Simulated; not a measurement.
**Angle-resolved view of bilayer T-SnO2**

Wanted: the bands by layer, the work function or ionisation potential, and valence spectra of bilayer T-SnO2. Spin–orbit coupling is left out of the bands unless a step names it.

Method: DFT, LDA, plane-wave PAW, default files, scalar-relativistic, in the first sound run; inputs show where later runs differ.

Report form: the programs' logs are mostly left out.

## (1) Set-up

The structure is hexagonal, space group P6_3/mmc (No. 194). Conventional cell: a = 3.231 Å, b = 3.231 Å, c = 10.791 Å, α = 90.00°, β = 90.00°, γ = 120.00°. Nearest to Sn lie 6 O at 2.12 Å. Nearest to O lie 3 Sn at 2.12 Å. Farther neighbours and most contacts between anions are not listed.

## (2) The crystal that the slab is cut from

The crystal itself, as given and without relaxation, is the reference for what the surface changes.

Contents of input.yaml:

```yaml
crystal:
  lattice:
    - [3.2305756168, 0.0, 0.0]
    - [-1.6152878084, 2.797760553, 0.0]
    - [0.0, 0.0, 10.790562]
  atoms:
    - { symbol: Sn, position: [0.0, 0.0, 0.0] }
    - { symbol: Sn, position: [0.0, 0.0, 0.5] }
    - { symbol: O, position: [0.3333333333, 0.6666666667, 0.905862] }
    - { symbol: O, position: [0.3333333333, 0.6666666667, 0.594138] }
    - { symbol: O, position: [0.6666666667, 0.3333333333, 0.094138] }
    - { symbol: O, position: [0.6666666667, 0.3333333333, 0.405862] }
kpoints:
  mp_grid: { grid: [12, 12, 4] }
scf:
  occupations: { method: fermi_dirac, width: 0.02 }
  n_extra_bands: 12
hamiltonian:
  xc: lda
  pseudopotentials: { kind: paw }
output:
  forces: true
  stress: true
  efg: { contact_densities: true }
  dos:
    projected: true
    de: 0.05
    e_range: [-30, 12]
    nscf_kmesh: { grid: [18, 18, 4] }
```

The run is started by

```sh
dft run input.yaml --threads 2 --pin off --max-ram 4096MiB --backend cpu --events-out ev --progress --plain --runs-dir out
```

Run time: 14 s. Hardware: 2 threads of Arm Neoverse V1, shared host; peak memory 0.48 GiB; 28 s of CPU time.

This step gave:

| Property | Result |
| --- | --- |
| free energy | -13978.8082 eV |
| Fermi energy | 5.221 eV |
| symmetry operations | 24 |
| pressure | -7.766 GPa |
| gap on the k-mesh | 1.958 eV |
| zero of energy | valence-band maximum |
| share of occupied states in no projected shell | 0.005 of the occupied states in the window |

Maxima picked by a test of local sharpness, so broad peaks and shoulders can be missing; peaks within 0.45 eV of a curve's cut are left out. Valence peaks, by row:

```tsv
photon energy (eV)	binding energy (eV)	height (% of the maximum within 13 eV)	main shell	its share (%)
40.8	19.68	30.98	Sn 4d	93.92
40.8	15.13	8.904	O 2s	70.6
40.8	6.231	13.17	O 2p	92.37
40.8	3.831	32.82	O 2p	95.58
40.8	3.031	35.88	O 2p	97.24
40.8	1.431	54.25	O 2p	98.64
40.8	0.5312	100	O 2p	99.44
1487	19.68	2641	Sn 4d	98.41
1487	15.18	413.3	O 2s	49.6
1487	6.281	100	Sn 5s	63.54
1487	3.931	98.53	Sn 5p	31.8
1487	1.431	63.87	O 2p	30.17
1487	0.6312	82.18	Sn 4d	47.93
8048	19.68	363.6	Sn 4d	95.69
8048	15.18	98.15	O 2s	61.4
8048	6.281	100	Sn 5s	92.52
8048	4.031	51.58	Sn 5p	40.62
8048	1.531	18.92	Sn 5p	54.6
8048	0.6312	11.61	Sn 4d	45.42
```

Recipe: projected DOS times atomic cross section and asymmetry factor (linear light, 0° from the polarisation), occupied states only, Fermi edge at 300 K, a Lorentzian width of 0.2 eV growing by 0.08 eV per eV of binding energy, and a resolution of 0.3 eV. Curves are cut 10 eV under the photon energy, above any shell that the free atom's threshold puts out of reach, or at the lower edge of the window: 22 eV at 40.8 eV, 22 eV at 1486.7 eV and 22 eV at 8047.8 eV. Matrix elements of the solid and inelastic losses aren't modelled, nor non-dipole terms, which matter above 3 keV.

Share of each shell in the spectrum's area (%), by photon energy:

```tsv
shell	40.8 eV	1486.7 eV	8047.8 eV
Sn 5s	0.2	1.8	14.6
Sn 5p	0.5	1.5	5.7
Sn 4d	23.8	85.5	62.9
O 2s	7.7	10.2	16.5
O 2p	67.8	1.0	0.2
```

Cross sections used, in Mb an electron:

```tsv
shell	40.8 eV	1486.7 eV	8047.8 eV
Sn 5s	0.048	6.1e-4	2.4e-5
Sn 5p	0.081	3.7e-4	7.9e-6
Sn 4d	1.2	0.0037	1.7e-5
O 2s	0.40	9.4e-4	7.3e-6
O 2p	1.6	6.3e-5	9.4e-8
```

## (3) Relaxation

System of this step: SnO2. The cell holds 6 atoms: 4 O and 2 Sn. Its edges and angles: a = 3.231 Å, b = 3.231 Å, c = 22.427 Å, α = 90.0°, β = 90.0°, γ = 120.0°. It derives from SnO2. How the cell was made: sheets cut from a layered crystal; 2 sheets. Regions: L1, 1 atom (1 O); L2, 1 atom (1 Sn); L3, 1 atom (1 O); mid, 1 atom (1 O); rest, 2 atoms (1 Sn and 1 O). Vacuum lies along c.

The cut or typed positions aren't at rest, and spectra shift with geometry, so the relaxation comes first. A dispersion term is on, which sets the spacing of the sheets. Its parameters are those fitted for PBE, a rough choice beside LDA, which binds strongly by itself.

Contents of input.yaml:

```yaml
crystal:
  lattice:
    - [3.230575617, 0.0, 0.0]
    - [-1.615287808, 2.797760553, 0.0]
    - [0.0, 0.0, 22.4268848511]
  atoms:
    - { symbol: O, position: [0.666666667, 0.333333333, 0.665579948] }
    - { symbol: Sn, position: [0.0, 0.0, 0.62028601] }
    - { symbol: O, position: [0.333333333, 0.666666667, 0.574992072] }
    - { symbol: O, position: [0.333333333, 0.666666667, 0.425007928] }
    - { symbol: Sn, position: [0.0, 0.0, 0.37971399] }
    - { symbol: O, position: [0.666666667, 0.333333333, 0.334420052] }
kpoints:
  mp_grid: { grid: [6, 6, 1] }
scf:
  occupations: { method: fermi_dirac, width: 0.02 }
  n_extra_bands: 8
hamiltonian:
  xc: lda
  pseudopotentials: { kind: paw }
  dispersion: d3bj
output:
  forces: true
  write_potential: true
  volumetric_format: []
relax:
  f_tol: 0.03
  max_steps: 45
```

Elapsed: 9.1 s, on 2 threads; peak memory 0.39 GiB.

Relaxation path:

```tsv
step	energy less that of the first step (eV)	largest force component (eV/Å)
1	0.0000	0.7351
2	-0.1048	0.0819
3	-0.1232	0.0139
4	-0.1241	0.0072
```

Forces are held to the 12 operations that the run works with; a distortion that breaks them can't arise in this run.

The atoms that moved most (Å):

```tsv
atom	dx	dy	dz	length
O6	0.000	0.000	0.342	0.342
O1	0.000	0.000	-0.342	0.342
Sn2	0.000	0.000	-0.286	0.286
Sn5	0.000	0.000	0.286	0.286
O3	0.000	0.000	-0.228	0.228
O4	0.000	0.000	0.228	0.228
```

Final coordinates:

```xyz
6
Lattice="3.2306 0.0000 0.0000 -1.6153 2.7978 0.0000 0.0000 0.0000 22.4269" Properties=species:S:1:pos:R:3
O     1.6153    0.9326   14.5848
Sn    0.0000    0.0000   13.6251
O     0.0000    1.8652   12.6671
O     0.0000    1.8652    9.7598
Sn    0.0000    0.0000    8.8018
O     1.6153    0.9326    7.8421
```

A gap read on the k-mesh alone can miss the band edges.

Numbers from this step:

```
free energy                                                         : -13979.7203 eV
Fermi energy                                                        : -1.151 eV
symmetry operations                                                 : 12
gap on the k-mesh                                                   : 2.058 eV
ionisation potential, upper face                                    : 8.268 eV
upper vacuum level less the lowest empty level (Kohn–Sham affinity) : 6.210 eV
ionisation potential, lower face                                    : 8.268 eV
```

The relaxation ends 21 meV an atom lower, with a largest force component of 0.0072 eV/Å.

## (4) Bands by layer

This is the main run. States are solved along the surface zone's path and weighed by where they lie along the normal, since photoemission sees the top layers.

Contents of input.yaml:

```yaml
crystal:
  lattice:
    - [3.2305756169, -3.0e-10, 0.0]
    - [-1.6152878082, 2.7977605532, 0.0]
    - [0.0, 0.0, 22.4268848511]
  atoms:
    - { symbol: O, position: [0.6666666667, 0.3333333333, 0.6503250425] }
    - { symbol: Sn, position: [0.0, 0.0, 0.6075331742] }
    - { symbol: O, position: [0.3333333333, 0.6666666667, 0.5648168814] }
    - { symbol: O, position: [0.3333333333, 0.6666666667, 0.4351831186] }
    - { symbol: Sn, position: [0.0, 0.0, 0.3924668258] }
    - { symbol: O, position: [0.6666666667, 0.3333333333, 0.3496749575] }
kpoints:
  mp_grid: { grid: [12, 12, 1] }
scf:
  occupations: { method: fermi_dirac, width: 0.02 }
  n_extra_bands: 8
hamiltonian:
  xc: lda
  pseudopotentials: { kind: paw }
output:
  forces: true
  write_potential: true
  volumetric_format: []
  efg: { contact_densities: true }
  dos:
    projected: true
    de: 0.05
    e_range: [-30, 12]
    method: { smearing: { sigma: 0.12, scheme: gaussian } }
  eigenstates:
    kpoints:
      - [0.33333333, 0.33333333, 0.0]
      - [0.31666667, 0.31666667, 0.0]
      - [0.3, 0.3, 0.0]
      - [0.28333333, 0.28333333, 0.0]
      - [0.26666667, 0.26666667, 0.0]
      - [0.25, 0.25, 0.0]
      # [... 40 more points ...]
      - [0.36666667, 0.26666667, 0.0]
      - [0.35, 0.3, 0.0]
    e_range: [-8.0, 6.0]
    unfold:
      supercell_matrix: [[1, 0, 0], [0, 1, 0], [0, 0, 1]]
      layers: { axis: 3, edges: [0.156063, 0.41721, 0.58279, 0.583236, 0.843937] }
```

Run time: 26 s. Hardware: 2 threads; peak memory 0.53 GiB.

This step gave:

* free energy: -13978.8540 eV
* Fermi energy: -1.135 eV
* gap on the k-mesh: 2.029 eV
* ionisation potential, upper face: 8.240 eV
* upper vacuum level less the lowest empty level (Kohn–Sham affinity): 6.211 eV
* ionisation potential, lower face: 8.240 eV

A(k,E), total over k along the path and E. Zero: valence-band maximum.

Ten even steps from '0' (0.0 eV⁻¹) to '9' (8.4 eV⁻¹), each cell a mean:
```
000002200000000000033222100000
000000120000000001200000000000
000000012000000022000000000000
000000000210000210000000000000
000000000112122100000000000000
000000000012121000000000000000
000000000000000000000000000000
000000000000000000000000000000
000000000000000000000000000000
222222121000000001222222212222
554443223322222344445555555555
001123355668987532222222211100
000013332249895334322222231000
001330001451014530000000002200
233001223300000233310000000132
100232132001110013233322100001
653101310132223100231011234457
123431002300000220002322234321
000000022000000013000011100000
000000310000000000300000000000
000013000000000000032000000000
001320000000000000001332210000
```
Columns: k along the path (Å⁻¹) from 0 to 3.07; rows upwards: E (eV) from -6.66 to 5.14.

A(k,E), top over k along the path and E. Zero: valence-band maximum.

Ten even steps from '0' (0.00 eV⁻¹) to '9' (2.54 eV⁻¹), each cell a mean:
```
000002200000000000033322100000
000000120000000001200000000000
000000012000000022000000000000
000000000210000210000000000000
000000000112122100000000000000
000000000012221000000000000000
000000000000000000000000000000
000000000000000000000000000000
000000000000000000000000000000
222221111000000001222222111222
655443323322222344445555555566
001122345567976532222222211000
000013332349885334322211231000
001320002451014530000000002200
232001333200000133310000000132
100232132001110003233322200001
653101310132223100231011234467
123431002300000220002322234321
000000022000000013000011100000
000000310000000000300000000000
000013000000000000032000000000
001330000000000000001433210000
```
Columns: k along the path (Å⁻¹) from 0 to 3.07; rows upwards: E (eV) from -6.66 to 5.14.

A(k,E), middle over k along the path and E. Zero: valence-band maximum.

Values in eV⁻¹, 12 rows by 16 columns, each cell a mean:
```
0.01 0.01 0.19 0.63 0.10 0.03 0.07 0.04 0.02 0.35 0.65 0.50 0.40 0.12 0.02 0.01
0.00 0.01 0.01 0.06 0.58 0.13 0.02 0.04 0.52 0.34 0.02 0.01 0.01 0.01 0.01 0.00
0.01 0.01 0.01 0.01 0.07 0.57 0.42 0.61 0.26 0.01 0.01 0.01 0.01 0.01 0.01 0.01
0.01 0.01 0.01 0.01 0.01 0.05 0.32 0.17 0.02 0.01 0.01 0.01 0.01 0.01 0.01 0.01
0.04 0.04 0.04 0.03 0.03 0.03 0.03 0.03 0.03 0.03 0.03 0.03 0.03 0.03 0.04 0.04
1.50 1.28 1.10 0.84 0.78 0.59 0.43 0.48 0.80 1.18 1.36 1.46 1.44 1.28 1.39 1.51
0.12 0.35 0.73 1.46 1.68 1.93 3.31 2.47 1.52 1.13 0.85 0.90 0.80 0.88 0.29 0.12
0.29 0.82 0.66 0.35 0.80 1.32 0.39 1.00 1.37 0.77 0.20 0.08 0.06 0.27 0.73 0.37
0.74 0.62 0.70 0.82 0.73 0.20 0.50 0.36 0.26 0.95 0.96 0.73 0.75 0.64 0.24 0.63
1.23 0.89 0.70 0.38 0.57 0.52 0.20 0.32 0.60 0.15 0.56 0.74 0.80 0.82 1.35 1.34
0.02 0.03 0.05 0.56 0.21 0.01 0.01 0.01 0.03 0.60 0.25 0.04 0.06 0.05 0.03 0.02
0.04 0.33 0.64 0.15 0.01 0.01 0.00 0.01 0.01 0.02 0.45 0.67 0.47 0.32 0.09 0.03
```
Columns: k along the path (Å⁻¹) from 0 to 3.07; rows upwards: E (eV) from -6.66 to 5.14.

Peaks of A(k,E) at the labelled points: for each region the eleven nearest the zero at most, each over 6 % of that point's highest, and the highest may be left out; weight and spread sum the levels within three half widths or 0.3 eV, so near peaks share levels. Peaks of the spectral function, the first 40 of 71 rows:

```tsv
point	weight on	E (eV)	A (1/eV)	weight near the peak	rms spread of levels (eV)
K	total	-3.98	13.58	4	0.073
K	total	-3.84	11.89	4	0.073
K	total	-2.94	7.239	2	0.066
K	total	-2.82	7.226	2	0.066
K	total	-0.64	6.739	2	0.127
K	total	-0.38	8.883	3	0.141
K	total	-0.32	8.803	3	0.149
K	total	-0.04	6.696	2	0.136
K	top	-3.98	4.161	1.253	0.077
K	top	-3.82	3.827	1.253	0.077
K	top	-2.94	2.009	0.551	0.066
K	top	-2.82	1.984	0.551	0.066
K	top	-0.64	1.664	0.611	0.124
K	top	-0.38	3.236	0.976	0.129
K	top	-0.32	3.178	0.959	0.135
K	top	-0.04	1.54	0.587	0.132
K	middle	-3.96	5.439	1.483	0.064
K	middle	-3.86	4.789	1.483	0.064
K	middle	-2.94	3.204	0.893	0.066
K	middle	-2.82	3.24	0.893	0.066
K	middle	-0.64	3.382	0.772	0.12
K	middle	-0.38	2.4	1.041	0.149
K	middle	-0.32	2.436	1.074	0.156
K	middle	-0.04	3.585	0.819	0.128
Γ	total	-3.72	6.521	1	0
Γ	total	-3.4	6.535	1	0
Γ	total	-1.58	22.4	4	0.02
Γ	total	-1.24	10.37	5	0.056
Γ	total	-1.12	23.35	5	0.056
Γ	total	-0.64	6.772	1	0
Γ	total	2.02	6.331	1	0
Γ	total	2.62	6.264	1	0
Γ	top	-3.72	1.972	0.302	0
Γ	top	-3.4	2.238	0.344	0
Γ	top	-1.58	6.124	1.09	0.02
Γ	top	-1.24	3.172	1.508	0.056
Γ	top	-1.12	7.037	1.508	0.056
Γ	top	-0.64	2.175	0.323	0
Γ	top	2.02	2.035	0.322	0
Γ	top	2.62	1.948	0.311	0
```

The DOS has structure finer than the step of the table below, so its rows give means over 1 eV, whole bins alone (the curve runs from -22.4 to 9.27 eV). Peaks (eV: height): total -19.6: 40.6, -14.9: 7.40, -0.6: 10.1; O 2p -4.2: 4.38, -1.4: 4.64, -0.6: 9.79, -0.1: 6.09; Sn 5p 6.9: 1.91, 7.4: 1.61, 8.4: 1.47, 9.1: 1.92; Sn 5s -17.8: 0.407, -6.6: 1.69, -5.6: 0.536, 5.3: 1.89; O 2s -20.4: 1.25, -16.9: 2.38, -14.9: 5.63.

Table of DOS by E, zero at the valence-band maximum; means over each step; values in states/eV/cell:

```tsv
E (eV)	total	O 2p	Sn 5p	Sn 5s	O 2s	Sn 4d
-21	1.16	0.0121	0.00834	0.00575	0.181	0.950
-20	16.4	0.156	0.0902	0.0367	0.526	15.6
-19	2.46	0.00481	0.00294	4.5e-4	0.00274	2.45
-18	0.895	0.0149	0.0941	0.173	0.503	0.108
-17	2.27	0.0394	0.474	0.135	1.49	0.128
-16	1.43	0.0139	0.235	0.00964	1.05	0.115
-15	3.40	0.0210	0.216	0.0509	2.60	0.509
-14	3.7e-4	0	3.6e-6	1.7e-5	2.8e-4	6.7e-5
-13	0	0	0	0	0	0
-12	0	0	0	0	0	0
-11	0	0	0	0	0	0
-10	0	0	0	0	0	0
-9	0	0	0	0	0	0
-8	0	0	0	0	0	0
-7	1.46	0.770	0.00109	0.618	0.0540	0.00536
-6	1.38	0.744	0.00472	0.511	0.112	0.00542
-5	0.829	0.482	0.0465	0.195	0.0971	0.00191
-4	4.37	3.14	0.802	0.110	0.235	0.0234
-3	3.22	2.60	0.464	0.00958	0.0909	0.0198
-2	3.25	2.86	0.269	0.00653	0.0520	0.0190
-1	6.15	5.87	0.111	0.00646	0.0302	0.0664
0	3.35	3.26	0.0171	0.00491	0.00943	0.0188
1	0	0	0	0	0	0
2	0.0777	0.0237	0.00240	0.0364	0.0125	1.4e-4
3	0.335	0.119	0.0167	0.142	0.0471	5.1e-4
4	0.592	0.237	0.0313	0.242	0.0663	6.8e-4
5	2.08	0.872	0.0673	0.953	0.0927	0.00197
6	1.69	0.532	0.498	0.503	0.0992	0.00129
7	1.74	0.158	1.30	0.0169	0.193	0.00115
8	1.88	0.172	1.02	0.0314	0.109	7.9e-4
```

Simulated valence spectra by photon energy, shown to 13 eV, since a deeper line would dwarf them at some energies; the 100 % can be that line's tail at the edge; this run's widths, added to any smearing of the DOS itself: Gaussian 0.45 eV, Lorentzian 0.2 eV plus 0.05 an eV of depth. Intensity against binding energy, zero at the valence-band maximum; values in % of the maximum within 13 eV:

```tsv
binding energy (eV)	40.8 eV	900 eV	1486.7 eV	5950 eV
-1	2.86	6.98	6.72	2.12
0	48.9	47.1	35.3	7.91
1	74.3	82.8	66.8	17.2
2	40.6	55.0	49.9	21.0
3	36.5	63.9	63.2	31.9
4	41.1	94.4	99.5	60.0
5	12.1	47.5	53.8	42.4
6	11.8	58.4	70.8	69.8
7	9.84	51.5	64.2	66.9
8	1.68	18.4	20.5	11.1
9	0.953	18.3	19.7	7.37
10	0.794	21.6	23.1	7.47
11	0.809	27.5	29.2	8.97
12	0.973	37.8	40.0	12.1
```

Maxima picked by a test of local sharpness, so broad peaks and shoulders can be missing; peaks within 0.45 eV of a curve's cut are left out. Valence peaks, by row:

```tsv
photon energy (eV)	binding energy (eV)	height (% of the maximum within 13 eV)	main shell	its share (%)
40.8	19.71	53.24	Sn 4d	95.32
40.8	15.11	11.11	O 2s	69.45
40.8	6.558	15.12	O 2p	93.33
40.8	3.558	42.6	O 2p	96.65
40.8	0.6076	100	O 2p	99.37
900	19.71	3303	Sn 4d	98.7
900	15.11	420.7	O 2s	53.71
900	6.558	74.34	Sn 5s	53.18
900	4.008	94.65	O 2s	29.03
900	0.6576	100	O 2p	62.31
1487	19.71	3520	Sn 4d	98.72
1487	15.11	439.7	O 2s	51.97
1487	6.558	93	Sn 5s	65.41
1487	4.058	100	Sn 5p	31.95
1487	0.7076	77.34	O 2p	45.38
5950	19.71	858.2	Sn 4d	97.44
5950	15.11	152.7	O 2s	60.07
5950	6.558	100	Sn 5s	90.31
5950	4.158	61.38	Sn 5p	45.96
5950	1.658	22.29	Sn 5p	50.77
```

The planar mean, electrostatic potential oscillates, so the rows of the table below give means over windows of 1 Å about each position, cut where the curve ends. Its maxima inside the range that stand out by 2 % of the span (Å: eV): 8.8: -0.894, 11.2: 7.91, 13.6: -0.894. Its minima: 8.1: -8.00, 9.6: -7.93, 12.9: -7.93, 14.4: -8.00.

From the valence-band maximum. Table of planar mean, electrostatic potential by z; means over each step:

z (Å), planar mean, electrostatic potential (eV) and a bar from the least value:
```
        0       8.24 ##############################
        1       8.24 ##############################
        2       8.24 ##############################
        3       8.24 ##############################
        4       8.24 ##############################
        5       8.24 ##############################
        6       8.18 ##############################
        7       5.88 #########################
        8      -5.27 
        9      -3.49 ####
       10      -1.51 #########
       11       7.56 #############################
       12       4.15 #####################
       13      -5.40 
       14      -4.42 ##
       15       1.05 ##############
       16       7.96 #############################
       17       8.23 ##############################
       18       8.24 ##############################
       19       8.24 ##############################
       20       8.24 ##############################
       21       8.24 ##############################
       22       8.24 ##############################
```

The intensity has structure finer than the step of the table below, so its rows give means over 1 eV, whole bins alone (the curve runs from -22.4 to 1.47 eV). Peaks (eV: height): O K -0.6: 99.9; O K, E along x -3.4: 46.0, -0.7: 84.2; O K, E along y -3.4: 46.0, -0.7: 84.2; O K, E along z -0.4: 166.

Shapes are the site's partial DOS without matrix elements, which overweights lines from ligand s bands. The intensity by emission energy less the core level's binding energy, zero at the valence-band maximum; means over each step; values in % of the unpolarised maximum:

```tsv
emission energy less the core level's binding energy (eV)	O K	O K, E along x	O K, E along y	O K, E along z
-21	0.425	0.359	0.359	0.557
-20	0.986	0.965	0.965	1.03
-19	0.541	0.550	0.550	0.523
-18	0.358	0.260	0.260	0.554
-17	0.445	0.284	0.284	0.768
-16	0.328	0.267	0.267	0.450
-15	0.293	0.316	0.316	0.247
-14	0.176	0.192	0.192	0.142
-13	0.156	0.173	0.173	0.121
-12	0.179	0.204	0.204	0.130
-11	0.229	0.268	0.268	0.152
-10	0.322	0.386	0.386	0.193
-9	0.522	0.650	0.650	0.265
-8	1.24	1.65	1.65	0.434
-7	8.43	11.9	11.9	1.48
-6	10.3	14.0	14.0	3.03
-5	11.6	13.6	13.6	7.47
-4	35.4	40.7	40.7	24.7
-3	33.6	39.7	39.7	21.5
-2	38.6	41.6	41.6	32.5
-1	71.6	64.6	64.6	85.4
0	45.5	18.6	18.6	99.2
```

The spectra weight each projected shell by its atomic cross section (Dirac–Hartree–Slater) and angular factor, for linear light with the analyser at 30° from the polarisation. Broadening, on top of any smearing of the DOS itself: a Gaussian of 0.45 eV and a Lorentzian of 0.2 eV plus 0.05 times the binding energy (full widths), Fermi edge at 300 K. Each atom is damped by exp[−depth/(λ cos θ)], θ = 30° from the normal, λ from the universal curve. Curves are cut 10 eV under the photon energy, above any shell that the free atom's threshold puts out of reach, or at the lower edge of the window: 22.5 eV at 40.8 eV, 22.5 eV at 900 eV, 22.5 eV at 1486.7 eV and 22.5 eV at 5950 eV. Dipole terms alone, which is rough above 3 keV; no background, satellites or final-state effects.

How the area divides among the shells (%):

```tsv
shell	40.8 eV	900 eV	1486.7 eV	5950 eV
O 2s	7.0	10.1	9.7	13.6
O 2p	65.2	2.0	1.1	0.3
Sn 5s	0.2	1.2	1.7	8.8
Sn 5p	0.4	1.0	1.4	4.5
Sn 4d	27.1	85.7	86.1	72.7
```

Cross sections used, in Mb an electron:

```tsv
shell	40.8 eV	900 eV	1486.7 eV	5950 eV
O 2s	0.40	0.0034	9.4e-4	1.8e-5
O 2p	1.6	3.7e-4	6.3e-5	3.1e-7
Sn 5s	0.048	0.0015	6.1e-4	4.4e-5
Sn 5p	0.081	9.0e-4	3.7e-4	1.7e-5
Sn 4d	1.2	0.013	0.0037	5.0e-5
```

[end of part 1 of 2]

[Logs are printed without paths, hosts, clocks, repeated set-up lines and the standing remarks that a program may print on its own settings, such as how far it seeks lower states.]

[Hosts, paths, dates, database ids (printed as entryN), source tags and the programs' standing remarks are cut or masked in the printed files.]

[Maps of the electrostatic potential energy from the program leave out the sawtooth potential of an applied field or a dipole correction, so their vacuum need not be flat; work functions include it.]
